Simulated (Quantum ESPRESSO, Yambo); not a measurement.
Two runs on Mg2Si (Fm-3m).

```
Mg Si
1.0
     0.00000    3.17500    3.17500
     3.17500    0.00000    3.17500
     3.17500    3.17500    0.00000
Mg Si
2 1
Direct
  0.25000 0.25000 0.25000
  0.75000 0.75000 0.75000
  0.00000 0.00000 0.00000
```

The cell and positions come from the Crystallography Open Database and are kept as given unless a step says otherwise.

The first (Yambo, G0W0 on PBE, norm-conserving files, 4×4×4 mesh, 106 bands, screening to 122.5 eV, Godby-Needs plasmon pole) moved the gap on the mesh from 0.20 eV to 0.61 eV.

**Question.** What gap does the second give (Yambo, evGW0 on PBE, norm-conserving files, 4×4×4 mesh, 106 bands, screening to 122.5 eV, Godby-Needs plasmon pole, carried to self-consistency)?

0.65 eV, that is +0.04 eV from the first. Updating the levels in G widens the gap a little.

The 4×4×4 mesh is coarse for this cell, which bears on the long-range parts of exchange and screening.

Measured cost of this study's runs, whether or not they are used above (PBE, Mg2Si, 3 atoms, cutoff 76 Ry), all on 8 MPI ranks of Arm Neoverse V2, shared host:

| program | run | k-mesh | bands | wall time |
| --- | --- | --- | --- | --- |
| Quantum ESPRESSO's pw.x | SCF | 6×6×6 | – | 3.4 s |
| Quantum ESPRESSO's pw.x | states at fixed density | 4×4×4 | 106 | 4 s |

Each time is that of one step. Some steps read the files of earlier runs, which need not all be listed here.

[Paths, hosts, dates, memory and timing lines, banners, echoed tables and standing remarks are left out of the program output.]

[Logs are printed without paths, hosts, clocks, repeated set-up lines and the standing remarks that a program may print on its own settings, such as how far it seeks lower states.]

[Runs of the session that timed out or met a known fault of the program may be left out.]

[Hosts, paths, dates, database ids (printed as entryN), source tags and the programs' standing remarks are cut or masked in the printed files.]

[This study's Quantum ESPRESSO runs used version 7.5.]
